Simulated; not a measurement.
# EuGa4: which magnetic order is lowest, part 2 of 2

Wanted: the moments of EuGa4 and the energy of each order that was tried.

Plane-wave spin-polarised DFT; first run at PBEsol with U = 6 eV on Eu f; each input names its own settings.

So far, largest site moment (μB): step 2 (run 1 (ferro +)) 6.94.

The database entry behind the starting cell differs from later determinations by our own check (about 0.5 % long), so it need not match the best structure at ambient conditions.

### Step 3. Start 2: antiferro q=(0,0,1/2) +− (continued)

Level of this step: PBEsol with U = 6 eV on Eu f; plane-wave spin-polarised DFT, collinear, default PAW files, self-consistent single point.

Site moment by atom:

| atom | site moment (μB) |
| --- | --- |
| Eu1 | 6.95 |
| Eu2 | -6.95 |
| Ga3 | 0.00 |
| Ga4 | 0.00 |
| Ga5 | 0.00 |
| Ga6 | 0.00 |
| Ga7 | 0.00 |
| Ga8 | 0.00 |
| Ga9 | 0.00 |
| Ga10 | 0.00 |

The run ends antiferromagnetic, with moments up to 6.95 μB, 0.0591 meV an atom above the first run in free energy.

### Step 4. Run 3 (antiferro q=(0,1/2,0) +−)

The cell is doubled to 10 atoms to hold this order.

This run holds the same structure in another cell (b 6.205 → 12.409 Å, c 12.409 → 6.205 Å).

File input.yaml:

```yaml
crystal:
  lattice:
    - [-2.21, 2.21, 5.36]
    - [4.42, -4.42, 10.72]
    - [2.21, 2.21, -5.36]
  atoms:
    - { symbol: Eu, position: [0.0, 0.0, 0.0], spin: 7.0 }
    - { symbol: Eu, position: [0.0, 0.5, 0.0], spin: -7.0 }
    - { symbol: Ga, position: [0.75, 0.125, 0.5] }
    - { symbol: Ga, position: [0.75, 0.625, 0.5] }
    - { symbol: Ga, position: [0.25, 0.375, 0.5] }
    - { symbol: Ga, position: [0.25, 0.875, 0.5] }
    - { symbol: Ga, position: [0.38, 0.19, 0.0] }
    - { symbol: Ga, position: [0.38, 0.69, 0.0] }
    - { symbol: Ga, position: [0.62, 0.31, 0.0] }
    - { symbol: Ga, position: [0.62, 0.81, 0.0] }
magnetization:
  spin_polarized: true
kpoints:
  mp_grid: { grid: [14, 7, 14] }
hamiltonian:
  xc: pbesol
  hubbard: { sites: [{ species: Eu, l: f, u_eff: 6.0 }] }
scf:
  occupations: { method: fermi_dirac, width: 0.15 }
  lower_state_search: "off"
checkpoint:
  write: ground.run
  compress: false
  write_wavefunctions: false
  write_every: 100000
```

Run with:

```
$ dft run input.yaml --threads 4 --pin off --max-ram 8192MiB --backend cpu --events-out ev --progress --plain --runs-dir out
```

Numbers of over 12 decimals in the logs are rounded to 6 here.

The program printed:

```text
Eu: projections on atomic orbitals take those of the free atom [Kr 4d10] 4f7 5s2 5p6 5d0 6s2, of charge +0.00 (hamiltonian.pseudopotentials.projection_atoms); the dataset's partial waves leave at most 1.0e-3 of an orbital's norm unspanned inside its sphere
[...]
Bands: 94, of which v1, the nominal top of the filled ones, is band 69 counted from 1 (68 counted from 0)
Initial density: handed on by an earlier stage of this run
Starting moments: Σ|m| = 14 μB on 2 of 10 sites; this step starts from the density that it was given
[key lines of the parts left out:]
SCF converged after 13 iterations
Magnetization: 0.0000 μB (69.0000 up, 69.0000 down)
Free energy (F): -47278.649169 eV
Fermi energy:    10.701644 eV
```

Wall time 5 min (4 threads of Arm Neoverse V2, shared host); peak memory 7.7 GiB.

The run was cut off at the time limit after its SCF loop had closed; no result of it is taken.

### Step 5. Order 4, typed as antiferro q=(1/2,1/2,1/2) +−

The density is converged from the given moments; the state reached depends on that start.

The cell is doubled to 10 atoms to hold this order.

This run holds the same structure in another cell (a 6.205 → 12.409 Å, b 6.205 → 10.720 Å, c 12.409 → 4.420 Å, α 138.3 → 90.0°, β 138.3 → 69.1°, γ 60.5 → 30.2°).

input.yaml, the sections that differ from step 4:

```yaml
crystal:
  lattice:
    - [-4.42, 4.42, 10.72]
    - [0.0, 0.0, 10.72]
    - [0.0, 4.42, 0.0]
  atoms:
    - { symbol: Eu, position: [0.0, 0.0, 0.0], spin: 7.0 }
    - { symbol: Eu, position: [0.5, 0.0, 0.0], spin: -7.0 }
    - { symbol: Ga, position: [0.0, 0.25, 0.5] }
    - { symbol: Ga, position: [0.5, 0.25, 0.5] }
    - { symbol: Ga, position: [0.5, 0.75, 0.5] }
    - { symbol: Ga, position: [0.0, 0.75, 0.5] }
    - { symbol: Ga, position: [0.0, 0.38, 0.0] }
    - { symbol: Ga, position: [0.5, 0.38, 0.0] }
    - { symbol: Ga, position: [0.0, 0.62, 0.0] }
    - { symbol: Ga, position: [0.5, 0.62, 0.0] }
kpoints:
  mp_grid: { grid: [7, 14, 14] }
# magnetization, hamiltonian, scf, checkpoint: as in step 4
```

The program printed:

```text
[...]
k-point 1 ↑: bands = [... 65 lower, 9.3130, 10.0799, 10.6516, 10.8302, 11.0126, 11.4356, 11.5800, 11.9001, ... 21 higher]
  k-point 2 ↑: bands = [... 65 lower, 9.8658, 10.3278, 10.5493, 10.5766, 10.6498, 10.8262, 11.7734, 12.3519, ... 21 higher]
  k-point 143 ↓: bands = [... 65 lower, 9.2352, 9.4003, 10.2003, 10.3639, 10.9085, 10.9965, 11.1532, 11.2205, ... 21 higher]
Occupation matrices written to <dir>
[key lines of the parts left out:]
SCF converged after 15 iterations (13 of them on 92 bands)
Magnetization: 0.0000 μB (69.0000 up, 69.0000 down)
Free energy (F): -47278.655185 eV
Fermi energy:    10.700836 eV
```

Run time: 2.3 min. Hardware: 4 threads; peak memory 4.1 GiB; 9.3 min of CPU time.

The run ends antiferromagnetic, with moments up to 6.96 μB, 0.624 meV an atom below the first run in free energy.

### Step 6. The states side by side

Lowest of the starts tried; no proof of the ground state. Ranking, by row:

| typed order | final state | order kept | energy over the lowest (meV an atom) | energy (meV a magnetic atom) | largest moment (μB) | net moment (μB a cell) | atoms |
| --- | --- | --- | --- | --- | --- | --- | --- |
| antiferro q=(1/2,1/2,1/2) +- | antiferromagnetic | yes | 0 | 0 | 6.956 | 0 | 10 |
| ferro + | ferromagnetic | yes | 0.624 | 3.122 | 6.945 | 7.033 | 5 |
| antiferro q=(0,0,1/2) +- | antiferromagnetic | yes | 0.684 | 3.418 | 6.95 | 0 | 10 |

### Step 7. Outcome

| Quantity | Value |
| --- | --- |
| lowest state found | antiferromagnetic (typed antiferro q=(1/2,1/2,1/2) +−) |
| largest site moment in that state | 6.96 μB |
| net moment a cell in that state | 0 μB |
| next state | ferromagnetic, 3.12 meV a magnetic atom higher |

Of the runs that finished, the antiferromagnetic state from the start «antiferro q=(1/2,1/2,1/2) +−» lies lowest, with moments up to 6.96 μB, 3.1 meV a magnetic atom below the next, a ferromagnetic state. The moments on Eu change by no more than 1 % between the orders, so they keep their size. Not in the ranking, since the run did not finish: «antiferro q=(0,1/2,0) +−».

Caveats: Only free energies at a smearing of 0.15 eV are compared; with states at the Fermi level the differences shift at zero width. Only 3 distinct collinear end states were compared; further patterns, canted and longer-period orders are not in the ranking. Computed site moments are spin alone, inside a sphere; measured ones hold the orbital part as well. The cell is a database entry; whether it is the phase that this substance takes at low temperature was not checked, so the results belong to this structure alone. The program's own search for lower states was off in the run that this rests on. The 4f shell is half filled, so it carries no orbital moment to first order.

Comparison with the measured values:

| quantity | measured | PBEsol with U = 6 eV on Eu f |
| --- | --- | --- |
| moment (Eu) (μB) | 6.4 | 6.96 (+8.7 %) |

Measured values from arxiv:1607.02239 (2016).

How well it matches: The moment is off by +8.7 %. No cell relaxation is part of this session.

[Logs and program files are shortened in this print: banners, set-up blocks, solver, clock and traceback lines can be left out without a mark of their own.]

[Logs are printed without paths, hosts, clocks, repeated set-up lines and the standing remarks that a program may print on its own settings, such as how far it seeks lower states.]

[Hosts, paths, dates, database ids (printed as entryN), source tags and the programs' standing remarks are cut or masked in the printed files.]

[Where a cell is said to come from a database of computed structures, the database is the Materials Project.]
